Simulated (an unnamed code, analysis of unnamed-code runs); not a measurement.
# Charge state +1 of V_C in SiC (F-43m)

Aim: the structure, spin and electronic states of V_C in SiC (F-43m) with charge +1. The model is a cell of 54 host atoms with 1 C taken out.

Calculated with the unnamed code; plane-wave PAW DFT, PBE; relaxation and single points of a defect supercell at fixed charge in a uniform background.

### 1. Starting point

The cell holds 53 atoms: 27 Si and 26 C. Cell: a = 9.290 Å, b = 9.290 Å, c = 9.290 Å, α = 60.0°, β = 60.0°, γ = 60.0°. It derives from SiC (space group F-43m). Nearest the centre at fractional (0.417, 0.417, 0.417): Si32 at 1.90 Å, Si28 at 1.90 Å, Si27 at 1.90 Å, Si44 at 1.90 Å, C24 at 3.10 Å, C16 at 3.10 Å, C10 at 3.10 Å, C12 at 3.10 Å. The cell carries charge +1.

Known beforehand: the electronic dielectric constant, 7.06, and the static one, 10.43, computed on the host (DFPT, PBEsol, on the r2SCAN cell), and a cell off the functional's own equilibrium shifts the ionic part.

The cell's shortest repeat is 9.3 Å.

The total moment is held at 1 μB.

### 2. Geometry, PBE

Random displacements of about 0.05 Å break the site symmetry at the start, so that the relaxation can reach a distorted minimum if there is one. Forces are taken at the zone centre alone. The cell holds 1 electron fewer than the neutral one, with a uniform background that keeps it neutral on the whole. The electron count is odd, so at least one spin is unpaired; this run locks the moment at 1 μB.

qp1_M1.relax_smeared/input.yaml reads:

```yaml
crystal:
  lattice:
    - [0.0, 6.56908479, 6.56908479]
    - [6.56908479, 0.0, 6.56908479]
    - [6.56908479, 6.56908479, 0.0]
  atoms:
    - { symbol: Si, position: [0.0, 0.0, 0.0] }
    - { symbol: C, position: [0.08333333, 0.08333333, 0.08333333] }
    - { symbol: Si, position: [0.0, 0.0, 0.33333333] }
    - { symbol: C, position: [0.08333333, 0.08333333, 0.41666667] }
    - { symbol: Si, position: [0.0, 0.0, 0.66666667] }
    - { symbol: C, position: [0.08333333, 0.08333333, 0.75] }
    - { symbol: Si, position: [0.0, 0.33333333, 0.0] }
    - { symbol: C, position: [0.08333333, 0.41666667, 0.08333333] }
    - { symbol: Si, position: [0.0, 0.33333333, 0.33333333] }
    - { symbol: C, position: [0.08333333, 0.41666667, 0.41666667] }
    - { symbol: Si, position: [0.0, 0.33333333, 0.66666667] }
    - { symbol: C, position: [0.08333333, 0.41666667, 0.75] }
    - { symbol: Si, position: [0.0, 0.66666667, 0.0] }
    - { symbol: C, position: [0.08333333, 0.75, 0.08333333] }
    - { symbol: Si, position: [0.0, 0.66666667, 0.33333333] }
    - { symbol: C, position: [0.08333333, 0.75, 0.41666667] }
    - { symbol: Si, position: [0.0, 0.66666667, 0.66666667] }
    - { symbol: C, position: [0.08333333, 0.75, 0.75] }
    - { symbol: Si, position: [0.33333333, 0.0, 0.0] }
    - { symbol: C, position: [0.41666667, 0.08333333, 0.08333333] }
    - { symbol: Si, position: [0.33333333, 0.0, 0.33333333] }
    - { symbol: C, position: [0.41666667, 0.08333333, 0.41666667] }
    - { symbol: Si, position: [0.33333333, 0.0, 0.66666667] }
    - { symbol: C, position: [0.41666667, 0.08333333, 0.75] }
    - { symbol: Si, position: [0.33333333, 0.33333333, 0.0] }
    - { symbol: C, position: [0.41666667, 0.41666667, 0.08333333] }
    - { symbol: Si, position: [0.33333333, 0.33333333, 0.33333333] }
    - { symbol: Si, position: [0.33333333, 0.33333333, 0.66666667] }
    - { symbol: C, position: [0.41666667, 0.41666667, 0.75] }
    - { symbol: Si, position: [0.33333333, 0.66666667, 0.0] }
    - { symbol: C, position: [0.41666667, 0.75, 0.08333333] }
    - { symbol: Si, position: [0.33333333, 0.66666667, 0.33333333] }
    - { symbol: C, position: [0.41666667, 0.75, 0.41666667] }
    - { symbol: Si, position: [0.33333333, 0.66666667, 0.66666667] }
    - { symbol: C, position: [0.41666667, 0.75, 0.75] }
    - { symbol: Si, position: [0.66666667, 0.0, 0.0] }
    - { symbol: C, position: [0.75, 0.08333333, 0.08333333] }
    - { symbol: Si, position: [0.66666667, 0.0, 0.33333333] }
    - { symbol: C, position: [0.75, 0.08333333, 0.41666667] }
    - { symbol: Si, position: [0.66666667, 0.0, 0.66666667] }
    - { symbol: C, position: [0.75, 0.08333333, 0.75] }
    - { symbol: Si, position: [0.66666667, 0.33333333, 0.0] }
    - { symbol: C, position: [0.75, 0.41666667, 0.08333333] }
    - { symbol: Si, position: [0.66666667, 0.33333333, 0.33333333] }
    - { symbol: C, position: [0.75, 0.41666667, 0.41666667] }
    - { symbol: Si, position: [0.66666667, 0.33333333, 0.66666667] }
    - { symbol: C, position: [0.75, 0.41666667, 0.75] }
    - { symbol: Si, position: [0.66666667, 0.66666667, 0.0] }
    - { symbol: C, position: [0.75, 0.75, 0.08333333] }
    - { symbol: Si, position: [0.66666667, 0.66666667, 0.33333333] }
    - { symbol: C, position: [0.75, 0.75, 0.41666667] }
    - { symbol: Si, position: [0.66666667, 0.66666667, 0.66666667] }
    - { symbol: C, position: [0.75, 0.75, 0.75] }
  host:
    repeats: [3, 3, 3]
    atoms:
      - { symbol: Si, position: [0.0, 0.0, 0.0] }
      - { symbol: C, position: [0.25, 0.25, 0.25] }
total_charge: 1
basis:
  ecutwfc: 420
  xc_grid: 2
hamiltonian:
  xc: pbe
  pseudopotentials: { kind: paw, paw: { folder: soft_1 } }
kpoints:
  mp_grid: { grid: [1, 1, 1] }
magnetization:
  spin_polarized: true
  initial_magnetization: 1
  spin_locking: { lock_magnetization: hard }
scf:
  occupations: { method: fermi_dirac, width: 0.01 }
  max_iter: 100
output:
  forces: true
  charged_corrections:
    epsilon: 7.06
    static_epsilon: 10.43
    defect_position: [0.416667, 0.416667, 0.416667]
relax:
  f_tol: 0.01
  max_steps: 80
  random_displacement: { amplitude: 0.05, seed: 212 }
checkpoint:
  write: "../qp1_M1.relax_smeared.run"
  compress: false
  write_wavefunctions: true
  write_every: 100000
```

The run is started by

```bash
$ dft run input.yaml --threads 4 --pin off --max-ram 7536MiB --backend cpu --events-out ev --progress --plain --runs-dir out
```

Numbers of over 12 decimals in the logs are rounded to 6 here.

Output:

```text
[... repeated set-up lines and file paths are left out, and long positions are rounded to six places ...]
Engine: dft, aarch64-unknown-linux-gnu
Pseudopotentials: kind: paw
Pseudopotential: Si, paw, valence charge 4, recommended cutoff 420 eV (normal), soft_1/Si.paw
Pseudopotential: C, paw, valence charge 4, recommended cutoff 420 eV (normal), soft_1/C.paw
Functional definition: PBE
  parameter kappa = 0.804
  parameter beta = 0.066725
  exchange = pbe_x(kappa = kappa, mu = beta*pi^2/3)
  correlation = pbe_c(beta = beta)
Crystal: 53 atoms, lattice volume = 566.950 Å³
Basis set: ecut = 420 eV, 11017 PW (Γ), exchange–correlation on 128×128×128 points (8 copies of the dense FFT grid, shifted against one another)
Bands: 159, of which v1, the nominal top of the filled ones, is band 106 counted from 1 (105 counted from 0)
Symmetry: 1 space group operations
k-points: 1
Non-local potential: Si, projectors of the file, l = 0: 2, l = 1: 2, l = 2: 1
Non-local potential: C, projectors of the file, l = 0: 2, l = 1: 2, l = 2: 1
PAW form: soft (Blöchl's): semilocal exchange-correlation on the pseudo side does not see the compensation charge
PAW one-centre angular grid: Si, 110 points (default); XC on 64 Gauss nodes
PAW one-centre angular grid: C, 110 points (default); XC on 64 Gauss nodes
Initial density: superposition of atomic densities (chi_scale 0.1, normalization cell)
Starting moments: Σ|m| = 1 μB on 53 of 53 sites
Initial wavefunctions: pseudopotential atomic-orbital guess
Functional: x = pbe(κ = 0.804, μ = 0.219515), c = pbe(β = 0.066725)
SCF iter   1: F=—  HF=-23750.542032 eV  |F-HF|=—  |Δ(HF+E_count)|=         —  Δρ=7.81e-2 (↑7.72e-2 ↓7.81e-2)  dr2=1.79e2  dr2_m=1.54e-2  M=1.000 μB ∫|m|=1.001 μB  β_m=0.30  ethr=3.10e-3  ⟨swp⟩=6.0  Hψ=1454  notcnv=0  defer=44
preconditioner: auto → Kerker (q_TF=auto, 2.314 Å⁻¹)  [metal: Δε(μ)=0.010 eV  Ē_g=12.383 eV  σ=0.010 eV  W_gap=0.25  n_scr=112 (ndim 8)  ℏωp=22.7 eV  f_vac=0.000  D(μ)=46.82/eV (n_scr^D=536)]
spin=Collinear: Kerker preconditioning applied to the charge; magnetization (m = ρ↑ − ρ↓) channel mixes plain (no charge-response kernel on spin).
SCF iter   2: F=—  HF=-23715.888702 eV  |F-HF|=—  |Δ(HF+E_count)|=    3.47e1  Δρ=4.85e-2 (↑4.77e-2 ↓4.85e-2)  dr2=7.06e1  dr2_m=8.35e-3  M=1.000 μB ∫|m|=1.003 μB  β_m=0.53  ethr=3.10e-3  ⟨swp⟩=3.0  Hψ=608  notcnv=0  defer=90
SCF iter   3: F=—  HF=-23695.389105 eV  |F-HF|=—  |Δ(HF+E_count)|=    2.05e1  Δρ=1.21e-2 (↑1.21e-2 ↓1.19e-2)  dr2=2.70e0  dr2_m=1.43e-2  M=1.000 μB ∫|m|=1.098 μB  β_m=0.77  ethr=3.10e-3  ⟨swp⟩=4.0  Hψ=560  notcnv=0  defer=87
SCF iter   4: F=—  HF=-23695.241372 eV  |F-HF|=—  |Δ(HF+E_count)|=   1.48e-1  Δρ=2.46e-3 (↑2.46e-3 ↓2.40e-3)  dr2=1.52e-1  dr2_m=7.19e-4  M=1.000 μB ∫|m|=1.107 μB  β_m=0.87  ethr=1.28e-3  ⟨swp⟩=2.0  Hψ=459  notcnv=0  defer=90
SCF iter   5: F=—  HF=-23695.265621 eV  |F-HF|=—  |Δ(HF+E_count)|=   2.42e-2  Δρ=6.47e-4 (↑6.47e-4 ↓6.31e-4)  dr2=9.70e-3  dr2_m=1.03e-4  M=1.000 μB ∫|m|=1.101 μB  β_m=0.93  ethr=7.19e-5  ⟨swp⟩=3.0  Hψ=420  notcnv=0  defer=90
SCF iter   6: F=—  HF=-23695.269979 eV  |F-HF|=—  |Δ(HF+E_count)|=   4.36e-3  Δρ=7.78e-4 (↑7.78e-4 ↓2.75e-4)  dr2=8.98e-3  dr2_m=5.89e-4  M=1.000 μB ∫|m|=1.084 μB  β_m=0.80  ethr=4.60e-6  ⟨swp⟩=2.5  Hψ=465  notcnv=0  defer=90
SCF iter   7: F=—  HF=-23695.269323 eV  |F-HF|=—  |Δ(HF+E_count)|=   6.56e-4  Δρ=1.47e-4 (↑1.47e-4 ↓8.76e-5)  dr2=4.42e-4  dr2_m=1.91e-5  M=1.000 μB ∫|m|=1.089 μB  β_m=0.80  ethr=4.26e-6  ⟨swp⟩=2.5  Hψ=361  notcnv=0  defer=90
SCF iter   8: F=—  HF=-23695.269825 eV  |F-HF|=—  |Δ(HF+E_count)|=   5.02e-4  Δρ=2.37e-4 (↑2.37e-4 ↓3.41e-5)  dr2=6.70e-4  dr2_m=7.23e-5  M=1.000 μB ∫|m|=1.087 μB  β_m=0.80  ethr=2.09e-7  ⟨swp⟩=2.0  Hψ=477  notcnv=0  defer=90
SCF iter   9: F=—  HF=-23695.269848 eV  |F-HF|=—  |Δ(HF+E_count)|=   2.31e-5  Δρ=1.60e-4 (↑1.60e-4 ↓1.88e-5)  dr2=2.80e-4  dr2_m=3.56e-5  M=1.000 μB ∫|m|=1.086 μB  β_m=0.90  ethr=2.09e-7  ⟨swp⟩=2.0  Hψ=345  notcnv=0  defer=90
SCF iter  10: F=—  HF=-23695.269915 eV  |F-HF|=—  |Δ(HF+E_count)|=   6.70e-5  Δρ=1.48e-4 (↑1.48e-4 ↓2.32e-5)  dr2=2.74e-4  dr2_m=2.71e-5  M=1.000 μB ∫|m|=1.087 μB  β_m=0.91  ethr=1.33e-7  ⟨swp⟩=2.5  Hψ=431  notcnv=0  defer=90
SCF iter  11: F=—  HF=-23695.269947 eV  |F-HF|=—  |Δ(HF+E_count)|=   3.19e-5  Δρ=7.49e-5 (↑7.49e-5 ↓1.59e-5)  dr2=6.44e-5  dr2_m=7.50e-6  M=1.000 μB ∫|m|=1.088 μB  β_m=0.95  ethr=1.30e-7  ⟨swp⟩=2.5  Hψ=445  notcnv=0  defer=90
SCF iter  12: F=—  HF=-23695.269972 eV  |F-HF|=—  |Δ(HF+E_count)|=   2.44e-5  Δρ=3.98e-5 (↑3.98e-5 ↓1.09e-5)  dr2=2.05e-5  dr2_m=2.03e-6  M=1.000 μB ∫|m|=1.090 μB  β_m=0.98  ethr=3.05e-8  ⟨swp⟩=3.0  Hψ=511  notcnv=0  defer=90
SCF iter  13: F=—  HF=-23695.269975 eV  |F-HF|=—  |Δ(HF+E_count)|=   3.24e-6  Δρ=1.72e-5 (↑1.72e-5 ↓4.76e-6)  dr2=3.58e-6  dr2_m=4.17e-7  M=1.000 μB ∫|m|=1.091 μB  β_m=0.99  ethr=9.71e-9  ⟨swp⟩=3.0  Hψ=519  notcnv=0  defer=90
SCF iter  14: F=—  HF=-23695.269975 eV  |F-HF|=—  |Δ(HF+E_count)|=   1.22e-7  Δρ=7.72e-6 (↑7.72e-6 ↓2.02e-6)  dr2=7.95e-7  dr2_m=7.09e-8  M=1.000 μB ∫|m|=1.091 μB  β_m=0.95  ethr=1.18e-9  ⟨swp⟩=5.0  Hψ=966  notcnv=0
SCF iter  15: F=—  HF=-23695.269975 eV  |F-HF|=—  |Δ(HF+E_count)|=   1.09e-7  Δρ=2.79e-6 (↑2.79e-6 ↓9.22e-7)  dr2=1.00e-7  dr2_m=9.77e-9  M=1.000 μB ∫|m|=1.091 μB  β_m=0.98  ethr=3.77e-10  ⟨swp⟩=4.0  Hψ=920  notcnv=0
SCF iter  16: F=-23695.269975 eV  HF=-23695.269975 eV  |F-HF|=3.09e-9  |Δ(HF+E_count)|=   1.25e-8  Δρ=6.49e-7 (↑6.49e-7 ↓3.24e-7)  dr2=6.51e-9  dr2_m=4.45e-10  M=1.000 μB ∫|m|=1.091 μB  ethr=4.75e-11  ⟨swp⟩=3.0  Hψ=697  notcnv=0
SCF 1 converged in 16 iterations: F = -23695.269975 eV  dr2 = 6.51e-9
  greatest PAW one-centre occupation: 0.642 electrons in one spin orbital (limit 2), on the C atom at site 21 (counted from 0), in its partial waves of l = 0
relax step   1: F+E_penalty+E_count = -23695.26997512 eV  Δ(F+E_penalty+E_count) = +0.000e0 eV  max|allowed force component| = 1.898e0 eV/Å  Δτ_max = 0.0000 Å  (16 SCF iters, dr2 threshold 2.50e-6 eV, accepted)
[... the SCF cycles and remarks between the steps are left out from here to the last step ...]
relax step   2: F+E_penalty+E_count = -23696.61258969 eV  Δ(F+E_penalty+E_count) = -1.343e0 eV  max|allowed force component| = 1.126e0 eV/Å  Δτ_max = 0.1537 Å  (8 SCF iters, dr2 threshold 1.00e-4 eV, accepted)
relax step   3: F+E_penalty+E_count = -23697.09626394 eV  Δ(F+E_penalty+E_count) = -4.837e-1 eV  max|allowed force component| = 2.030e-1 eV/Å  Δτ_max = 0.0569 Å  (7 SCF iters, dr2 threshold 7.92e-5 eV, accepted)
relax step   4: F+E_penalty+E_count = -23696.93759875 eV  Δ(F+E_penalty+E_count) = +1.587e-1 eV  max|allowed force component| = 8.483e-1 eV/Å  Δτ_max = 0.1119 Å  (8 SCF iters, dr2 threshold 2.58e-6 eV, rejected (line search))
relax step   5: F+E_penalty+E_count = -23697.11182523 eV  Δ(F+E_penalty+E_count) = -1.556e-2 eV  max|allowed force component| = 6.517e-2 eV/Å  Δτ_max = 0.0224 Å  (9 SCF iters, accepted)
relax step   6: F+E_penalty+E_count = -23697.11349453 eV  Δ(F+E_penalty+E_count) = -1.669e-3 eV  max|allowed force component| = 3.556e-2 eV/Å  Δτ_max = 0.0075 Å  (7 SCF iters, dr2 threshold 2.65e-7 eV, accepted)
relax step   7: F+E_penalty+E_count = -23697.11354063 eV  Δ(F+E_penalty+E_count) = -4.610e-5 eV  max|allowed force component| = 5.391e-2 eV/Å  Δτ_max = 0.0204 Å  (8 SCF iters, dr2 threshold 1.30e-7 eV, accepted)
relax step   8: F+E_penalty+E_count = -23697.11431816 eV  Δ(F+E_penalty+E_count) = -7.775e-4 eV  max|allowed force component| = 1.233e-2 eV/Å  Δτ_max = 0.0088 Å  (6 SCF iters, dr2 threshold 8.65e-7 eV, accepted)
SCF iter   1: F=—  HF=-23697.113998 eV  |F-HF|=—  |Δ(HF+E_count)|=         —  Δρ=6.13e-5 (↑6.13e-5 ↓4.35e-5)  dr2=6.57e-5  dr2_m=2.90e-6  M=1.000 μB ∫|m|=1.126 μB  β_m=0.30  ethr=2.61e-7  ⟨swp⟩=4.5  Hψ=743  notcnv=0  defer=90
SCF iter   2: F=—  HF=-23697.114373 eV  |F-HF|=—  |Δ(HF+E_count)|=   3.75e-4  Δρ=4.41e-5 (↑4.41e-5 ↓3.05e-5)  dr2=3.07e-5  dr2_m=1.64e-6  M=1.000 μB ∫|m|=1.126 μB  β_m=0.63  ethr=3.11e-8  ⟨swp⟩=1.5  Hψ=367  notcnv=0  defer=90
SCF iter   3: F=—  HF=-23697.114370 eV  |F-HF|=—  |Δ(HF+E_count)|=   2.97e-6  Δρ=8.34e-6 (↑8.34e-6 ↓5.13e-6)  dr2=7.51e-7  dr2_m=8.18e-8  M=1.000 μB ∫|m|=1.126 μB  β_m=0.71  ethr=1.45e-8  ⟨swp⟩=2.0  Hψ=409  notcnv=0  defer=90
iter 4 did not close the SCF: its close was put off for a magnetic moment that had not settled (scf_convergence_deferred on its scf_iter line)
SCF iter   4: F=-23697.114370 eV  HF=-23697.114370 eV  |F-HF|=1.18e-8  |Δ(HF+E_count)|=   2.04e-7  Δρ=2.73e-6 (↑2.73e-6 ↓1.70e-6)  dr2=8.10e-8  dr2_m=8.84e-9  M=1.000 μB ∫|m|=1.126 μB  β_m=0.85  ethr=4.74e-11  ⟨swp⟩=5.0  Hψ=1083  notcnv=0
SCF iter   5: F=-23697.114370 eV  HF=-23697.114370 eV  |F-HF|=1.47e-9  |Δ(HF+E_count)|=   3.29e-8  Δρ=5.00e-7 (↑5.00e-7 ↓4.83e-7)  dr2=5.34e-9  dr2_m=2.02e-10  M=1.000 μB ∫|m|=1.126 μB  ethr=3.84e-11  ⟨swp⟩=2.5  Hψ=949  notcnv=0
SCF 9 converged in 5 iterations: F = -23697.114370 eV  dr2 = 5.34e-9
relax step   9: F+E_penalty+E_count = -23697.11437007 eV  Δ(F+E_penalty+E_count) = -5.192e-5 eV  max|allowed force component| = 7.885e-3 eV/Å  Δτ_max = 0.0024 Å  (5 SCF iters, accepted)
NSCF: frozen V_eff on 1 k-points
the band table was solved once a step of the walk had ended and its energy, with any forces and stress, was formed, with the checks that follow a solve (1679 applications of the Hamiltonian). They found nothing against the state; [...]
SCF converged after 5 iterations
Magnetization: 1.0000 μB (106.0000 up, 105.0000 down)
Absolute magnetization: 1.1285 μB (∫|ρ↑−ρ↓|, with the PAW one-centre terms)
Spin contamination: 0.0037 ħ² per cell (⟨S²⟩ above its minimum at these occupations)
Per-site moments (μB) at R_I (Å): [(0.000316545, 0.781678), (-0.000869934, 0.777886), (0.00247781, 0.779462), [... 50 left out ...]
Free energy (F): -23697.114370 eV
Harris-Foulkes:  -23697.114370 eV  (|F-HF|=1.47e-9)
Internal energy: -23697.114370 eV  (E = F + TS)
E sigma→0 (E₀):  -23697.114370 eV
Fermi energy:    11.548901 (↑ 11.549311, ↓ 10.466327) eV
--- Per-component energies (eV) ---
  E_band       = 729.730254
  E_kinetic    = 3510.307630
  E_local      = -2731.138274  (includes V_loc(G=0)·N_el)
  E_nonlocal   = 1176.864777
  E_hartree    = 935.503842
  E_xc         = -2784.429716
  E_vxc        = -2849.112975  (∫ρ·V_xc dr)
  E_paw        = -16416.056227  (= ΣΔE_a)
  E_vpaw       = -248.200288  (= ΣTr[D̂ρ^β])
  E_aug_tail   = 0.001381  (compensation charges beyond the density's cutoff)
  E_ewald      = -7388.167784
  E_smearing   = -0.000000  (= −TS)
  E_closure    = 0.000000  (closes the sum)
  E_deformation_potential = 17.581604  (in the stress; not in F)
  Σ components = -23697.114370   (vs F -23697.114370, Δ=0.00e0)
--- Forces (eV/Å), atoms counted from 1 ---
  atom   1  Si    -0.00176212    -0.00009954     0.00018712
  atom   2  C     -0.00015099     0.00018248    -0.00003841
  [... 7 atoms left out ...]
  atom  10  C     -0.00137127     0.00195162     0.00274772
  [... 1 atom left out ...]
  atom  12  C      0.00177476    -0.00081655    -0.00081563
  [... 3 atoms left out ...]
  atom  16  C      0.00095357    -0.00072340    -0.00101165
  [... 7 atoms left out ...]
  atom  24  C     -0.00019079    -0.00061844     0.00121514
  [... 2 atoms left out ...]
  atom  27  Si     0.00415862    -0.00267251    -0.00788520
  atom  28  Si    -0.00279868    -0.00267242    -0.00118106
  atom  29  C      0.00254889    -0.00006875     0.00106131
  [... 1 atom left out ...]
  atom  31  C      0.00031091     0.00120174    -0.00161254
  atom  32  Si    -0.00355470     0.00230114     0.00046261
  [... 11 atoms left out ...]
  atom  44  Si     0.00507614     0.00303655     0.00667727
  [... 9 atoms left out ...]
  max |Σ_I F_I| component: 1.38e-5 eV/Å
--- Charged-cell corrections in eV (Makov–Payne, q = +1.000 e, ε = 10.430) ---
  F (periodic)     = -23697.114370  (uncorrected; the corrections below are reported, never added to it)
  E_corr1          = +0.240896  (monopole, q²α_M/2εL)
  F Makov-Payne    = -23696.873474  (F + E_corr1; no measured alignment; for a localised charge, not one spread in a band: unchecked)
  no potential alignment in this run, which stands beside a crystal: run the host's input off dft write-host-input, and read the two finished runs by dft place-levels (neither reads a slab, a wire or a sheet, whose cell leaves a vacuum)
--- Band table (eV) ---
  k-point 0 ↑: bands = ["-6.0150", "-4.1097", "-4.1082", "-4.0413", [... 151 left out ...] "16.8715", "16.8748", "16.8922", "17.0074"]
  k-point 0 ↓: bands = ["-5.9983", "-4.0812", "-4.0797", "-4.0158", [... 151 left out ...] "16.9219", "16.9272", "16.9470", "17.0544"]
--- Relaxed structure (9 steps of the walk, 8 accepted, 0 SCFs on fresh bases) ---
  F+E_penalty+E_count = -23697.11437007 eV   max|allowed force component| = 7.885e-3 eV/Å
  atoms:
    - { symbol: Si, position: [-0.000501, 0.000382, -0.000211] }
    - { symbol: C, position: [0.082279, 0.084174, 0.083583] }
    [... 7 atoms left out ...]
    - { symbol: C, position: [0.088157, 0.416482, 0.415887] }
    [... 1 atom left out ...]
    - { symbol: C, position: [0.078667, 0.419250, 0.751021] }
    [... 3 atoms left out ...]
    - { symbol: C, position: [0.078652, 0.751621, 0.418661] }
    [... 7 atoms left out ...]
    - { symbol: C, position: [0.415355, 0.089019, 0.746470] }
    [... 2 atoms left out ...]
    - { symbol: Si, position: [0.339507, 0.326098, 0.325464] }
    - { symbol: Si, position: [0.324947, 0.339896, 0.676444] }
    - { symbol: C, position: [0.417286, 0.419238, 0.751021] }
    [... 1 atom left out ...]
    - { symbol: C, position: [0.415351, 0.747063, 0.088422] }
    - { symbol: Si, position: [0.324917, 0.677044, 0.339302] }
    [... 11 atoms left out ...]
    - { symbol: Si, position: [0.675114, 0.326068, 0.325513] }
    [... 9 atoms left out ...]
```

Run time: 41 s. Hardware: 4 threads of Arm Neoverse V2, shared host; peak memory 0.86 GiB; 2.6 min of CPU time.

Step by step:

```
step  energy less that of the first step (eV)  largest force component (eV/Å)
   1                                   0.0000                          1.8984
   2                                  -1.3426                          1.1257
   3                                  -1.8263                          0.2030
   4                                  -1.6676                          0.8483
   5                                  -1.8419                          0.0652
   6                                  -1.8435                          0.0356
   7                                  -1.8436                          0.0539
   8                                  -1.8443                          0.0123
   9                                  -1.8444                          0.0079
```

Relaxation step 4 was tried and not accepted.

The atoms that moved most (Å, from the sites as typed, ahead of the random displacement, the mean shift of all atoms taken out):

```
atom      dx      dy      dz  length
Si32   0.103  -0.013   0.012   0.105
Si28   0.103   0.013  -0.012   0.104
Si27  -0.104  -0.008  -0.007   0.104
Si44  -0.103   0.008   0.007   0.104
 C10  -0.011   0.030   0.030   0.044
 C45  -0.011  -0.030  -0.030   0.044
 C24   0.010  -0.028   0.028   0.041
 C31   0.010   0.028  -0.028   0.041
```

The largest force component ends at 0.0079 eV/Å, within the tolerance of 0.01 eV/Å. The energy fell by 1.84 eV, counted from the randomly displaced start.

Neighbours of the ideal centre at the end:

```
atom  distance (Å)
Si44         1.962
Si27         1.965
Si28         1.972
Si32         1.977
 C45         3.052
 C24         3.054
 C10         3.056
 C31         3.059
 C39         3.115
 C22         3.118
 C43         3.118
```

[end of part 1 of 2]

[Logs are printed without paths, hosts, clocks, repeated set-up lines and the standing remarks that a program may print on its own settings, such as how far it seeks lower states.]

[Hosts, paths, dates, database ids (printed as entryN), source tags and the programs' standing remarks are cut or masked in the printed files.]

[A defect's name tells the site on which it was built; relaxed atoms can leave that site.]

[For some hosts the program warned that the k-mesh of the response run may be too coarse for force constants and the static dielectric constant; such warnings are not shown here.]
